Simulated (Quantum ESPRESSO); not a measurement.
# VAu4: parallel and opposed starts

Wanted: the moments of VAu4 and the energy of each order that was tried.

Main program and level: Quantum ESPRESSO 7.5; PBEsol; plane waves with GBRV 1.5 PBEsol potentials, no spin-orbit coupling.

### 1. Starting point

The structure is tetragonal, space group I4/m (No. 87). Conventional cell: a = 6.491 Å, b = 6.491 Å, c = 4.030 Å, α = 90.00°, β = 90.00°, γ = 90.00°. V has 12 Au at 2.86 to 2.90 Å nearest. Au has 9 Au at 2.83 to 2.98 Å and 3 V at 2.86 to 2.90 Å nearest. Farther neighbours are not listed.

Structure file:

```cif
data_structure
_symmetry_space_group_name_H-M 'I4/m'
_symmetry_Int_Tables_number 87
_cell_length_a 6.4911
_cell_length_b 6.4911
_cell_length_c 4.0301
_cell_angle_alpha 90.000
_cell_angle_beta 90.000
_cell_angle_gamma 90.000
_cell_volume 169.80
loop_
_atom_site_label
_atom_site_type_symbol
_atom_site_symmetry_multiplicity
_atom_site_Wyckoff_symbol
_atom_site_fract_x
_atom_site_fract_y
_atom_site_fract_z
_atom_site_occupancy
V1 V 2 a 0.00000 0.00000 0.00000 1
Au1 Au 8 h 0.20474 0.39658 0.00000 1
```

The cell comes from Materials Project 2023-11-01, a database of computed structures, and need not be the stable phase.

### 2. Run 1 (ferro +)

The signs are those of the starting moments on the seeded atoms, the atoms that are given a moment.

Contents of pw.in:

```
&CONTROL
  calculation = 'scf'
  prefix = 'pwscf'
  outdir = './tmp'
  pseudo_dir = './pseudo'
  disk_io = 'nowf'
/
&SYSTEM
  ibrav = 0
  celldm(1) = 8
  nat = 5
  ntyp = 2
  ecutwfc = 40
  ecutrho = 280
  nbnd = 39
  occupations = 'smearing'
  smearing = 'fd'
  degauss = 0.00734986
  nspin = 2
  starting_magnetization(1) = 0.1154
  starting_magnetization(2) = 0
/
&ELECTRONS
  conv_thr = 1d-08
  electron_maxstep = 150
  mixing_beta = 0.3
/
ATOMIC_SPECIES
V      50.9415 v_pbesol_v1.4.uspp.F.UPF
Au    196.9666 au_pbesol_v1.uspp.F.UPF
CELL_PARAMETERS alat
  -0.7666442138452    0.7666442138452    0.4759813864059
   0.7666442138452   -0.7666442138452    0.4759813864059
   0.7666442138452    0.7666442138452   -0.4759813864059
ATOMIC_POSITIONS crystal
V       0.0000000000    0.0000000000    0.0000000000
Au      0.6034164200    0.2047435500    0.8081599700
Au      0.3965835800    0.7952564500    0.1918400300
Au      0.2047435500    0.3965835800    0.6013271300
Au      0.7952564500    0.6034164200    0.3986728700
K_POINTS automatic
8 8 8 0 0 0
```

On the command line:

```bash
OMP_NUM_THREADS=1 mpirun -n 4 pw.x -nk 4 -in pw.in > pw.out
```

Output:

```text
Program PWSCF v.7.5 starts

     Message from routine setup:
     using ibrav=0 with symmetry is DISCOURAGED, use correct ibrav instead

     K-points division:     npool     =       4
     Subspace diagonalization in iterative solution of the eigenvalue problem:

     G-vector sticks info
     --------------------
     sticks:   dense  smooth     PW     G-vecs:    dense   smooth      PW
     Sum        1479     841    285                45353    19571    3949

     Using Slab Decomposition

     bravais-lattice index     =            0
     lattice parameter (alat)  =       8.0000  a.u.
     unit-cell volume          =     572.9380 (a.u.)^3
     number of atoms/cell      =            5
     number of atomic types    =            2
     number of electrons       =        57.00
     number of Kohn-Sham states=           39
     kinetic-energy cutoff     =      40.0000  Ry
     charge density cutoff     =     280.0000  Ry
     scf convergence threshold =      1.0E-08
     mixing beta               =       0.3000
     number of iterations used =            8  plain     mixing
     Exchange-correlation= SLA  PW   PSX  PSC
                           (   1   4  10   8   0   0   0)

     celldm(1)=   8.000000  celldm(2)=   0.000000  celldm(3)=   0.000000
     celldm(4)=   0.000000  celldm(5)=   0.000000  celldm(6)=   0.000000

     crystal axes: (cart. coord. in units of alat)
               a(1) = (  -0.766644   0.766644   0.475981 )
               a(2) = (   0.766644  -0.766644   0.475981 )
               a(3) = (   0.766644   0.766644  -0.475981 )

     reciprocal axes: (cart. coord. in units 2 pi/alat)
               b(1) = ( -0.000000  0.652193  1.050461 )
               b(2) = (  0.652193 -0.000000  1.050461 )
               b(3) = (  0.652193  0.652193  0.000000 )

     PseudoPot. # 1 for V  read from file:
     v_pbesol_v1.4.uspp.F.UPF
     Pseudo is Ultrasoft + core correction, Zval = 13.0
     Generated by new atomic code, or converted to UPF format
     Using radial grid of  853 points,  6 beta functions with:
                l(1) =   0
                l(2) =   0
                l(3) =   1
                l(4) =   1
                l(5) =   2
                l(6) =   2
     Q(r) pseudized with  8 coefficients,  rinner =    1.100   1.100   1.100
                                                       1.100   1.100

     PseudoPot. # 2 for Au read from file:
     au_pbesol_v1.uspp.F.UPF
     Pseudo is Ultrasoft + core correction, Zval = 11.0
     Generated by new atomic code, or converted to UPF format
     Using radial grid of  985 points,  7 beta functions with:
                l(1) =   0
                l(2) =   0
                l(3) =   1
                l(4) =   1
                l(5) =   2
                l(6) =   2
                l(7) =   3
     Q(r) pseudized with  6 coefficients,  rinner =    1.900   1.900   1.900
                                                       1.900   1.900   1.900
                                                       1.900

     atomic species   valence    mass     pseudopotential
     V                13.00    50.94150     V ( 1.00)
     Au               11.00   196.96660     Au( 1.00)

     Starting magnetic structure
     atomic species   magnetization
     V               0.115
     Au              0.000

      8 Sym. Ops., with inversion, found

   Cartesian axes

     site n.     atom                  positions (alat units)
         1        V      tau(   1) = (   0.0000000   0.0000000   0.0000000  )
         2        Au     tau(   2) = (   0.3139309   0.9252114  -0.0000000  )
         3        Au     tau(   3) = (   0.4527133  -0.1585672   0.4759814  )
         4        Au     tau(   4) = (   0.6080770   0.3139309  -0.0000000  )
         5        Au     tau(   5) = (   0.1585672   0.4527133   0.4759814  )

     number of k points=    78  Fermi-Dirac smearing, width (Ry)=  0.0073
                       cart. coord. in units 2pi/alat
        k(    1) = (   0.0000000   0.0000000   0.0000000), wk =   0.0019531
        k(    2) = (   0.0815241   0.0815241   0.0000000), wk =   0.0078125
        k(    3) = (   0.1630483   0.1630483   0.0000000), wk =   0.0078125
        k(    4) = (   0.2445724   0.2445724   0.0000000), wk =   0.0078125
        k(    5) = (  -0.3260965  -0.3260965   0.0000000), wk =   0.0039062
        [... 73 further k-points ...]

     Dense  grid:    45353 G-vectors     FFT dimensions: (  54,  54,  54)

     Smooth grid:    19571 G-vectors     FFT dimensions: (  40,  40,  40)

     Generating pointlists ...
     new r_m :   0.2788 (alat units)  2.2300 (a.u.) for type    1
     new r_m :   0.2761 (alat units)  2.2085 (a.u.) for type    2

     Initial potential from superposition of free atoms

     starting charge      56.9984, renormalised to      57.0000

     negative rho (up, down):  3.959E-04 3.133E-04
     Starting wfcs are   46 randomized atomic wfcs

     Self-consistent Calculation

     iteration #  1     ecut=    40.00 Ry     beta= 0.30
     Davidson diagonalization with overlap
     ethr =  1.00E-02,  avg # of iterations =  3.8

     negative rho (up, down):  1.504E-04 3.594E-04

     total energy              =    -602.86261393 Ry
     estimated scf accuracy    <       2.99050561 Ry

     total magnetization       =     2.12 Bohr mag/cell
     absolute magnetization    =     2.22 Bohr mag/cell

     iteration #  2     ecut=    40.00 Ry     beta= 0.30
     Davidson diagonalization with overlap
     ethr =  5.25E-03,  avg # of iterations =  2.1

     negative rho (up, down):  2.414E-04 4.248E-04

     total energy              =    -603.75100483 Ry
     estimated scf accuracy    <       5.59167422 Ry

     total magnetization       =     0.14 Bohr mag/cell
     absolute magnetization    =     0.16 Bohr mag/cell

     iteration #  3     ecut=    40.00 Ry     beta= 0.30
     Davidson diagonalization with overlap
     ethr =  5.25E-03,  avg # of iterations =  1.7

     negative rho (up, down):  2.520E-04 7.172E-04

     total energy              =    -603.80245895 Ry
     estimated scf accuracy    <       0.53081420 Ry

     total magnetization       =     1.20 Bohr mag/cell
     absolute magnetization    =     1.26 Bohr mag/cell

     [... further iterations left out ...]

     iteration # 14     ecut=    40.00 Ry     beta= 0.30
     Davidson diagonalization with overlap
     ethr =  6.93E-10,  avg # of iterations =  5.0

     negative rho (up, down):  0.000E+00 1.226E-03

     total energy              =    -603.98721069 Ry
     estimated scf accuracy    <       0.00000036 Ry

     total magnetization       =     1.96 Bohr mag/cell
     absolute magnetization    =     2.18 Bohr mag/cell

     iteration # 15     ecut=    40.00 Ry     beta= 0.30
     Davidson diagonalization with overlap
     ethr =  6.36E-10,  avg # of iterations =  1.9

     negative rho (up, down):  0.000E+00 1.225E-03

     total energy              =    -603.98721082 Ry
     estimated scf accuracy    <       0.00000006 Ry

     total magnetization       =     1.96 Bohr mag/cell
     absolute magnetization    =     2.18 Bohr mag/cell

     iteration # 16     ecut=    40.00 Ry     beta= 0.30
     Davidson diagonalization with overlap
     ethr =  1.10E-10,  avg # of iterations =  2.0

     negative rho (up, down):  0.000E+00 1.226E-03

     total energy              =    -603.98721085 Ry
     estimated scf accuracy    <       0.00000002 Ry

     total magnetization       =     1.96 Bohr mag/cell
     absolute magnetization    =     2.18 Bohr mag/cell

     iteration # 17     ecut=    40.00 Ry     beta= 0.30
     Davidson diagonalization with overlap
     ethr =  3.51E-11,  avg # of iterations =  2.0

     negative rho (up, down):  0.000E+00 1.226E-03

     Magnetic moment per site  (integrated on atomic sphere of radius R)
     atom   1 (R=0.279)  charge= 11.4865  magn=  1.8520
     atom   2 (R=0.276)  charge=  9.2433  magn= -0.0020
     atom   3 (R=0.276)  charge=  9.2433  magn= -0.0020
     atom   4 (R=0.276)  charge=  9.2433  magn= -0.0020
     atom   5 (R=0.276)  charge=  9.2433  magn= -0.0020

     End of self-consistent calculation

     Number of k-points >= 100: set verbosity='high' to print the bands.

     the Fermi energy is    15.1857 ev

!    total energy              =    -603.98721085 Ry
     estimated scf accuracy    <          2.8E-09 Ry
     smearing contrib. (-TS)   =      -0.01124747 Ry
     internal energy E=F+TS    =    -603.97596338 Ry

     The total energy is F=E-TS. E is the sum of the following terms:
     one-electron contribution =     -18.08804823 Ry
     hartree contribution      =      68.27515037 Ry
     xc contribution           =    -267.20650343 Ry
     ewald contribution        =    -386.95656208 Ry

     total magnetization       =     1.96 Bohr mag/cell
     absolute magnetization    =     2.18 Bohr mag/cell

     convergence has been achieved in  17 iterations

=------------------------------------------------------------------------------=
   JOB DONE.
=------------------------------------------------------------------------------=
```

Elapsed: 1.9 min, on 4 MPI ranks of Arm Neoverse V2, shared host; peak memory 0.88 GiB; 7.7 min of CPU time.

Spin moment in the atom's sphere by atom:

```csv
atom,spin moment in the atom's sphere (μB)
V1,1.85
Au2,0.00
Au3,0.00
Au4,0.00
Au5,0.00
```

Numbers from this step:

| Item | Value |
| --- | --- |
| smearing term TS | 0.1530 eV |
| magnetization | 1.961 μB |
| absolute magnetization | 2.181 μB |
| final state | ferromagnetic |

Spin density in the ab plane of the conventional cell at fractional z = 0.000, with atoms of V and Au within 0.2 Å of it.

Ten even steps from '_' (0.0 e/Å³) to '@' (1.7 e/Å³), each cell a mean:
```
@@==..__________________________::##
--..______________________________::
____________________________________
____________________________________
____________________________________
____________________________________
____________________________________
____________________________________
____________________________________
____________________________________
____________________________________
____________________________________
____________________________________
____________________________________
____________________________________
..________________________________..
**::____________________________..==
@@**..__________________________--@@
```
Columns run along a (6.5 Å), rows up along b (6.5 Å), edges of the conventional cell, whose origin can differ from the input's. Atoms in or near the plane, at fractional coordinates: V at (0.00, 0.00), Au at (0.20, 0.40), Au at (0.80, 0.60), Au at (0.40, 0.80), Au at (0.60, 0.20).

Valence density in the ab plane of the conventional cell at fractional z = 0.000, with atoms of V and Au within 0.2 Å of it. It is the smooth field of the valence electrons, not physical close to the nuclei.

Ten even steps from '0' (0.11 × 1e0 e/Å³) to '9' (9.71 × 1e0 e/Å³), each cell a mean:
```
950000000000000029
310000111000000002
000001332100000000
000002343100000000
000001232100001000
000000111000022210
000000000000134310
000000000000134310
000110000000012200
002331000000000000
012442000000000000
002332000000000000
001111000122100000
000000000233200000
000000000234210000
100000000122100000
730000000011000015
671000000000000039
```
Columns run along a (6.5 Å), rows up along b (6.5 Å), edges of the conventional cell, whose origin can differ from the input's. Atoms in or near the plane, at fractional coordinates: V at (0.00, 0.00), Au at (0.20, 0.40), Au at (0.80, 0.60), Au at (0.40, 0.80), Au at (0.60, 0.20).

(Continued in part 2 of 3.)

[Logs and program files are shortened in this print: banners, set-up blocks, solver, clock and traceback lines can be left out without a mark of their own.]

[Logs are printed without paths, hosts, clocks, repeated set-up lines and the standing remarks that a program may print on its own settings, such as how far it seeks lower states.]

[Hosts, paths, dates, database ids (printed as entryN), source tags and the programs' standing remarks are cut or masked in the printed files.]

[Where a cell is said to come from a database of computed structures, the database is the Materials Project.]
